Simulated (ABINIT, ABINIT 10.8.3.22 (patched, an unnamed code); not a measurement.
# Quasiparticle gap of AlN (P6_3/mmc) in ABINIT

Aim: the G0W0 gap of AlN (P6_3/mmc) on LDA, step by step.

Program: ABINIT 10.8.3.22 (patched build). Level of theory: LDA and many-body steps on it, plane waves. Results are calculated unless marked as measured.

This is a report of a sequence of runs, with most program output left out.

## Step 1: Set-up

Symmetry: P6_3/mmc, No. 194, hexagonal system. Conventional cell: a = 3.312 Å, b = 3.312 Å, c = 4.188 Å, α = 90.00°, β = 90.00°, γ = 120.00°. Al has 5 N at 1.91 to 2.09 Å nearest. Nearest to N lie 5 Al at 1.91 to 2.09 Å. Farther neighbours and most contacts between anions are not listed.

The cell and positions are those that the Materials Project relaxed with its own functionals (PBE, PBE+U or r2SCAN), kept fixed. This is not the form that AlN usually takes at ambient conditions.

## Step 2: Ground state

This step: ABINIT 10.8.3.22 (patched build); DFT, LDA, plane waves, norm-conserving pseudopotentials.

The ground-state density comes first.

Input file run.abi:

```
acell 3*1.0 Angstrom
rprim 
  3.312115741816 -0.000000000004 0.000000000000
  -1.656057870905 2.868376372688 0.000000000000
  0.000000000000 0.000000000000 4.187563000000
ntypat 2
znucl 13 7
natom 4
typat 1 1 2 2
xred 
  0.333333333333 0.666666666667 0.750000000000
  0.666666666667 0.333333333333 0.250000000000
  0.333333333333 0.666666666667 0.250000000000
  0.666666666667 0.333333333333 0.750000000000
pp_dirpath "pseudos"
pseudos "Al.upf, N.upf"
ecut 36
ngkpt 6 6 6
nshiftk 1
shiftk 0 0 0
kptopt 1
chksymbreak 0
nband 14
occopt 1
tolvrs 1e-10
nstep 60
prtwf 0
optforces 0
optstress 0
indata_prefix "in"
outdata_prefix "out"
tmpdata_prefix "tmp"
```

Started as:

```bash
abinit run.abi > log
```

It took 25 s on 1 MPI rank of Arm Neoverse V2, shared host; peak memory 0.08 GiB.

This step gave:

| Quantity | Value |
| --- | --- |
| total energy | -698.5572 eV |
| gap | 3.298 eV |
| k of the valence top | 0, 0, 0 |
| k of the conduction bottom | 0, 0, 0 |
| least direct gap | 3.298 eV |

The gap is direct, at Γ.

## Step 3: Bands along the symmetry lines

The cheap functional maps the bands first; the places of the edges decide which points the dearer methods must see.

Input file run.abi:

```
acell 3*1.0 Angstrom
rprim 
  3.312115741816 -0.000000000004 0.000000000000
  -1.656057870905 2.868376372688 0.000000000000
  0.000000000000 0.000000000000 4.187563000000
ntypat 2
znucl 13 7
natom 4
typat 1 1 2 2
xred 
  0.333333333333 0.666666666667 0.750000000000
  0.666666666667 0.333333333333 0.250000000000
  0.333333333333 0.666666666667 0.250000000000
  0.666666666667 0.333333333333 0.750000000000
pp_dirpath "pseudos"
pseudos "Al.upf, N.upf"
ecut 36
iscf -2
irdden 1
kptopt 0
nkpt 75
kpt 
  0.00000000 0.00000000 0.00000000
  0.06250000 0.00000000 0.00000000
  0.12500000 0.00000000 0.00000000
  0.18750000 0.00000000 0.00000000
  0.25000000 0.00000000 0.00000000
  0.31250000 0.00000000 0.00000000
  0.37500000 0.00000000 0.00000000
  0.43750000 0.00000000 0.00000000
  0.50000000 0.00000000 0.00000000
  0.47916667 0.04166667 0.00000000
  0.45833333 0.08333333 0.00000000
  0.43750000 0.12500000 0.00000000
  0.41666666 0.16666666 0.00000000
  0.39583333 0.20833333 0.00000000
  0.37500000 0.25000000 0.00000000
  0.35416666 0.29166666 0.00000000
  0.33333333 0.33333333 0.00000000
  0.29166666 0.29166666 0.00000000
  0.25000000 0.25000000 0.00000000
  0.20833333 0.20833333 0.00000000
  0.16666666 0.16666666 0.00000000
  0.12500000 0.12500000 0.00000000
  0.08333333 0.08333333 0.00000000
  0.04166667 0.04166667 0.00000000
  0.00000000 0.00000000 0.00000000
  0.00000000 0.00000000 0.06250000
  0.00000000 0.00000000 0.12500000
  0.00000000 0.00000000 0.18750000
  0.00000000 0.00000000 0.25000000
  0.00000000 0.00000000 0.31250000
  0.00000000 0.00000000 0.37500000
  0.00000000 0.00000000 0.43750000
  0.00000000 0.00000000 0.50000000
  0.06250000 0.00000000 0.50000000
  0.12500000 0.00000000 0.50000000
  0.18750000 0.00000000 0.50000000
  0.25000000 0.00000000 0.50000000
  0.31250000 0.00000000 0.50000000
  0.37500000 0.00000000 0.50000000
  0.43750000 0.00000000 0.50000000
  0.50000000 0.00000000 0.50000000
  0.47916667 0.04166667 0.50000000
  0.45833333 0.08333333 0.50000000
  0.43750000 0.12500000 0.50000000
  0.41666666 0.16666666 0.50000000
  0.39583333 0.20833333 0.50000000
  0.37500000 0.25000000 0.50000000
  0.35416666 0.29166666 0.50000000
  0.33333333 0.33333333 0.50000000
  0.29166666 0.29166666 0.50000000
  0.25000000 0.25000000 0.50000000
  0.20833333 0.20833333 0.50000000
  0.16666666 0.16666666 0.50000000
  0.12500000 0.12500000 0.50000000
  0.08333333 0.08333333 0.50000000
  0.04166667 0.04166667 0.50000000
  0.00000000 0.00000000 0.50000000
  0.50000000 0.00000000 0.50000000
  0.50000000 0.00000000 0.43750000
  0.50000000 0.00000000 0.37500000
  0.50000000 0.00000000 0.31250000
  0.50000000 0.00000000 0.25000000
  0.50000000 0.00000000 0.18750000
  0.50000000 0.00000000 0.12500000
  0.50000000 0.00000000 0.06250000
  0.50000000 0.00000000 0.00000000
  0.33333333 0.33333333 0.50000000
  0.33333333 0.33333333 0.43750000
  0.33333333 0.33333333 0.37500000
  0.33333333 0.33333333 0.31250000
  0.33333333 0.33333333 0.25000000
  0.33333333 0.33333333 0.18750000
  0.33333333 0.33333333 0.12500000
  0.33333333 0.33333333 0.06250000
  0.33333333 0.33333333 0.00000000
istwfk *1
nband 15
nbdbuf 2
tolwfr 1e-08
nstep 40
prtwf 0
prtvol 0
indata_prefix "in"
outdata_prefix "out"
tmpdata_prefix "tmp"
```

Started as:

```bash
abinit run.abi > log
```

Elapsed: 42 s, on 1 MPI rank; peak memory 0.1 GiB.

This step gave:

* gap: 3.298 eV
* k of the valence top: 0, 0, 0
* k of the conduction bottom: 0, 0, 0
* least direct gap: 3.298 eV

The gap is 3.298 eV, as in the run before at this level.

Electronic bands along the path, in eV, zero at the top of the highest filled band; v1 is the highest filled band, c1 the lowest empty one:

| point | v4 | v3 | v2 | v1 | c1 | c2 | c3 | c4 |
| --- | --- | --- | --- | --- | --- | --- | --- | --- |
| Γ | -3.27 | -1.60 | -1.60 | 0.00 | 3.30 | 4.26 | 8.08 | 8.08 |
| halfway | -3.98 | -3.21 | -1.44 | -1.11 | 4.64 | 5.98 | 7.59 | 8.71 |
| M | -4.49 | -4.32 | -2.89 | -1.46 | 3.74 | 7.01 | 7.12 | 9.15 |
| halfway | -4.49 | -4.27 | -3.08 | -2.02 | 4.87 | 5.85 | 7.89 | 8.76 |
| K | -4.53 | -3.76 | -3.76 | -2.54 | 5.13 | 6.07 | 8.62 | 8.62 |
| halfway | -4.93 | -2.99 | -1.74 | -1.42 | 5.23 | 6.51 | 7.08 | 7.65 |
| Γ | -3.27 | -1.60 | -1.60 | 0.00 | 3.30 | 4.26 | 8.08 | 8.08 |
| halfway | -3.04 | -1.86 | -1.86 | -1.38 | 4.39 | 4.91 | 7.84 | 7.84 |
| A | -2.47 | -2.47 | -2.47 | -2.47 | 5.59 | 5.59 | 8.29 | 8.29 |
| halfway | -2.89 | -2.89 | -1.87 | -1.87 | 5.29 | 5.29 | 8.92 | 8.92 |
| L | -3.25 | -3.25 | -1.74 | -1.74 | 4.98 | 4.98 | 9.13 | 9.13 |
| halfway | -4.33 | -4.33 | -1.12 | -1.12 | 5.74 | 5.74 | 8.84 | 8.84 |
| H | -5.16 | -5.16 | -0.81 | -0.81 | 6.77 | 6.77 | 7.96 | 7.96 |
| halfway | -3.44 | -3.44 | -1.53 | -1.53 | 5.52 | 5.52 | 8.83 | 8.83 |
| A | -2.47 | -2.47 | -2.47 | -2.47 | 5.59 | 5.59 | 8.29 | 8.29 |
| jump to L | -3.25 | -3.25 | -1.74 | -1.74 | 4.98 | 4.98 | 9.13 | 9.13 |
| halfway | -4.16 | -3.43 | -2.08 | -1.50 | 4.39 | 4.96 | 8.95 | 9.87 |
| M | -4.49 | -4.32 | -2.89 | -1.46 | 3.74 | 7.01 | 7.12 | 9.15 |
| jump to H | -5.16 | -5.16 | -0.81 | -0.81 | 6.77 | 6.77 | 7.96 | 7.96 |
| halfway | -6.11 | -3.53 | -1.91 | -1.91 | 6.20 | 6.32 | 8.47 | 8.47 |
| K | -4.53 | -3.76 | -3.76 | -2.54 | 5.13 | 6.07 | 8.62 | 8.62 |

## Step 4: Empty states on the mesh, 3×3×2 mesh, 78 bands

The sums over transitions need many empty states on a uniform mesh; this step solves for them.

Input file run.abi:

```
acell 3*1.0 Angstrom
rprim 
  3.312115741816 -0.000000000004 0.000000000000
  -1.656057870905 2.868376372688 0.000000000000
  0.000000000000 0.000000000000 4.187563000000
ntypat 2
znucl 13 7
natom 4
typat 1 1 2 2
xred 
  0.333333333333 0.666666666667 0.750000000000
  0.666666666667 0.333333333333 0.250000000000
  0.333333333333 0.666666666667 0.250000000000
  0.666666666667 0.333333333333 0.750000000000
pp_dirpath "pseudos"
pseudos "Al.upf, N.upf"
ecut 36
ngkpt 3 3 2
nshiftk 1
shiftk 0 0 0
kptopt 1
chksymbreak 0
iscf -2
irdden 1
istwfk *1
nband 78
nbdbuf 6
tolwfr 1e-09
nstep 60
prtvol 0
indata_prefix "in"
outdata_prefix "out"
tmpdata_prefix "tmp"
```

Started as:

```bash
abinit run.abi > log
```

The job ended after 25 s (1 MPI rank; peak memory 0.08 GiB).

This step gave:

```
gap                                                           : 3.298 eV
k of the valence top                                          : 0, 0, 0
k of the conduction bottom                                    : 0, 0, 0
least direct gap                                              : 3.298 eV
k points computed                                             : 6
lowest point of the top converged band, above the valence top : 62.0673 eV
```

On this mesh the gap is 3.298 eV.

## Step 5: Screening, 3×3×2 mesh, 72 bands, screening to 176.9 eV

The RPA dielectric matrix is built and inverted for each q.

This step: RPA screening on LDA, plane waves, norm-conserving pseudopotentials.

Edit run.abi of step 4 so:

```diff
@@ -22,10 +22,11 @@
 chksymbreak 0
-iscf -2
-irdden 1
 istwfk *1
-nband 78
-nbdbuf 6
-tolwfr 1e-09
-nstep 60
-prtvol 0
+occopt 1
+irdwfk 1
+optdriver 3
+nband 72
+ecuteps 6.5
+inclvkb 2
+awtr 1
+symchi 1
 indata_prefix "in"
```

Started as:

```bash
abinit run.abi > log
```

Run time: 13 s. Hardware: 1 MPI rank; peak memory 0.21 GiB.

This step gave:

| Quantity | Value |
| --- | --- |
| ε∞ with local fields, on this mesh, along the program's q direction | 4.884 |
| the same without local fields | 5.364 |
| plasma frequency | 23.55 eV |
| plane waves in the screening matrix | 225 |

Local fields lower ε∞ by 9 %. On a Γ-centred mesh this coarse the value itself is usually too large, while a short band sum pulls it down.

## Step 6: Self-energy, 3×3×2 mesh, 72 bands, screening to 176.9 eV

The self-energy is evaluated for the states that the input lists, and the levels follow from it, in one-shot runs by the linearised quasiparticle equation.

This step: G0W0 on LDA, plane waves, norm-conserving pseudopotentials.

Edit run.abi of step 5 so:

```diff
@@ -25,8 +25,15 @@
 irdwfk 1
-optdriver 3
+optdriver 4
 nband 72
+gwcalctyp 0
+ecutsigx 36
+symsigma 1
+nkptgw 1
+kptgw 
+  0.0000000000 0.0000000000 0.0000000000
+bdgw 
+  6 10
 ecuteps 6.5
-inclvkb 2
-awtr 1
-symchi 1
+irdscr 1
+ppmodel 1
 indata_prefix "in"
```

Started as:

```bash
abinit run.abi > log
```

Run time: 6 s. Hardware: 1 MPI rank; peak memory 0.22 GiB.

This step gave:

* G0W0 gap on the points computed: 4.508 eV
* starting gap on the mesh: 3.298 eV
* k of the valence top: 0, 0, 0
* k of the conduction bottom: 0, 0, 0
* Z at the valence top: 0.793
* Z at the conduction bottom: 0.817
* least direct G0W0 gap on the computed points: 4.508 eV

The gap on the mesh goes from 3.30 eV to 4.51 eV, a correction of +1.21 eV.

Limits: finite bands, cutoff and mesh; coarse k mesh. v1 is the top filled band, c1 the lowest empty one. Levels before and after the correction, in eV, zero at the valence-band top of each column:

|  | conduction bottom | valence top |
| --- | --- | --- |
| Kohn-Sham | 3.30 | 0.00 |
| G0W0 | 4.51 | 0.00 |

|  | level | energy (eV) |
| --- | --- | --- |
| Kohn-Sham | Γ v3-v2 | -1.602 |
| Kohn-Sham | Γ v1 | 0.000 |
| Kohn-Sham | Γ c1 | 3.298 |
| Kohn-Sham | Γ c2 | 4.261 |
| G0W0 | Γ v3-v2 | -1.795 |
| G0W0 | Γ v1 | 0.000 |
| G0W0 | Γ c1 | 4.508 |
| G0W0 | Γ c2 | 5.504 |

## Step 7: Where the time went

Times are wall times on 1 MPI rank of Arm Neoverse V2, shared host, good to a factor of about two.

| step | time | share | memory (GiB) |
| --- | --- | --- | --- |
| ground state | 25 s | 22 % | 0.08 |
| bands along the symmetry lines | 42 s | 38 % | 0.1 |
| empty states on the mesh | 25 s | 23 % | 0.08 |
| screening | 13 s | 12 % | 0.21 |
| self-energy | 6 s | 5 % | 0.22 |

## Step 8: Outcome

| Quantity | Value |
| --- | --- |
| LDA gap | 3.30 eV, direct |
| G0W0 gap on the mesh | 4.51 eV |
| GW settings | 3×3×2 mesh, 72 bands, screening to 176.9 eV, Godby-Needs plasmon pole |
| known limits | not at the basis limit; coarse k mesh |

G0W0 moves the gap on the mesh from 3.30 eV to 4.51 eV (+1.21 eV), with Z of 0.79 and 0.82 at the edges. Local fields lower the RPA ε∞ on this mesh from 5.36 to 4.88; a Γ-centred mesh this coarse tends to raise both, most where the direct gap is narrow, while a short band sum lowers them. Only 1 of the mesh's irreducible points was corrected, so a valley elsewhere could overtake. The dearest step here is «bands along the symmetry lines». Bands and cutoff are finite, so the gap is not at the basis limit. The miss can reach some tenths of an eV and take either sign; the mesh is an error of its own. In the G0W0 run levels were corrected at 1 k point alone, so a gap called «on the mesh» is the least over those, and an edge elsewhere would be missed. The 3×3×2 mesh is coarse for this cell, which bears on the long-range parts of exchange and screening.

[Paths, hosts, dates, memory and timing lines, banners, echoed tables and standing remarks are left out of the program output.]

[Logs are printed without paths, hosts, clocks, repeated set-up lines and the standing remarks that a program may print on its own settings, such as how far it seeks lower states.]

[Runs of the session that timed out or met a known fault of the program may be left out.]

[Hosts, paths, dates, database ids (printed as entryN), source tags and the programs' standing remarks are cut or masked in the printed files.]

[G0W0 gaps are taken among the corrected bands and points alone; a level outside them can change the order at an edge.]

[Where the unnamed code stands beside ABINIT at settings called matched, ABINIT's density can come from a denser mesh and the files from another edition; pairs whose starting gaps differed by over 0.03 eV were left out, so agreement reads better than it is.]
